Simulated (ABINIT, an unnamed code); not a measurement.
# Iridium: vibrational entropy S against temperature, fitted and tested on a withheld row

The database entry behind the starting cell differs from later determinations by our own check (0.1 to 0.3 % short, probably kX units), so it need not match the best structure at ambient conditions.

System: Iridium, 1 Ir in the cell, space group Fm-3m. Cell as run: a = 2.735, b = 2.735, c = 2.735 Å, angles 60.0, 60.0, 60.0°, 1 atoms.

Method: DFT PBE, scalar-relativistic, plane waves, PseudoDojo norm-conserving pseudopotentials (ABINIT 10.8.3). Settings shared by all rows: cutoff 30 Ha, 12×12×12 k-mesh, nonlocal form Legendre, Gaussian occupations, smearing width 0.01 Ha, 4×4×4 q-mesh, DOS mesh 20×20×20. The electron-phonon coupling of Iridium (Fm-3m) is intermediate, λ = 0.52 with ω_log = 204 K, which gives an estimated Tc of 1.9 K at μ* = 0.13; the meshes were not tested. The base run prints -0.87 GPa, mostly the error of a finite basis; the relaxation, with a smoothed and higher cutoff, had brought the cell to rest. λ is 0.52 by tetrahedra on the dense mesh and 0.41 by the unnamed code's sums without a broadening; neither is converged in the meshes. These are harmonic frequencies at zero temperature: anharmonic shifts and linewidths and thermal expansion are left out. Spin-orbit coupling is left out, which can matter for the heavy elements here. The cutoff lies under the value recommended for these files.

Harmonic thermodynamic functions per atom, summed over the density of states scaled to three modes an atom; melting is ignored.

The table, with one value held back:

```csv
temperature (K),vibrational entropy S (J/mol-atom/K)
0,0.00
50,2.78
100,11.63
200,25.90
300,?
400,42.35
500,47.81
600,52.30
700,56.11
800,59.42
900,62.34
1000,64.96
```

**Question.** Fit the rows given and predict the vibrational entropy S at temperature = 300 K.

**Law.** At high temperature the harmonic entropy is S = 3R [ln(T/θ₀) + 1] + b/T², with kθ₀ the geometric mean of ħω, so S − 3R ln T is a straight line in 1/T² (3R = 24.943 J/(mol K), T in K). Only rows from 300 K up are used. In symbols, S − 3R ln T = c0 + c1 (10⁴/T²), with vibrational entropy S in J/mol-atom/K.

**Fit.** Least squares on 7 rows: the means are 0.026951 for 10⁴/T² and -107.265 for S − 3R ln T; the sums about the means are Sxx = 0.00210642 and Sxy = 0.00989345. So c1 = Sxy/Sxx = 4.6968 and c0 = -107.265 − c1 × 0.026951 = -107.391.

```
temperature (K)    10⁴/T²  S − 3R ln T  computed     fit  computed − fit
            400    0.0625    -107.0975     42.35  42.350           0.000
            500      0.04    -107.2035     47.81  47.810           0.000
            600  0.027778    -107.2612     52.30  52.301          -0.001
            700  0.020408    -107.2962     56.11  56.111          -0.001
            800  0.015625    -107.3169     59.42  59.419           0.001
            900  0.012346    -107.3349     62.34  62.342          -0.002
           1000      0.01    -107.3429     64.96  64.959           0.001
```

The intercept is 3R (1 − ln θ₀), so θ₀ = exp(1 − c0/3R) = 201 K, or 140 cm⁻¹.

**Prediction.** At temperature = 300 K, 10⁴/T² = 0.11111, the fit gives S − 3R ln T = -106.8691, so the law predicts 35.403 J/mol-atom/K. The computed value is 35.40 J/mol-atom/K, within one unit of its last digit of the prediction. The row lies beyond the fitted rows, so this is an extrapolation.

Wall times in the study that this comes from, which may hold more runs than are used here (ABINIT, PBE, Ir, 1 atom, k-mesh 12×12×12, cutoff 30 Ha), on shared hosts:

| run | q-mesh | hardware | wall time |
| --- | --- | --- | --- |
| single point | – | 8 MPI ranks of Arm Neoverse V1 | 6.4 s |
| phonons by linear response | 4×4×4 | 8 MPI ranks of Arm Neoverse V1 | 24 min |
| phonon density of states | 4×4×4 | 1 thread of Arm Neoverse V1 | 0.66 s |

Each time is that of one step. Some steps read the files of earlier runs, which need not all be listed here.

[Host names and launcher messages were left out of these logs when they were recorded.]

[Logs are printed without paths, hosts, clocks, repeated set-up lines and the standing remarks that a program may print on its own settings, such as how far it seeks lower states.]

[Hosts, paths, dates, database ids (printed as entryN), source tags and the programs' standing remarks are cut or masked in the printed files.]
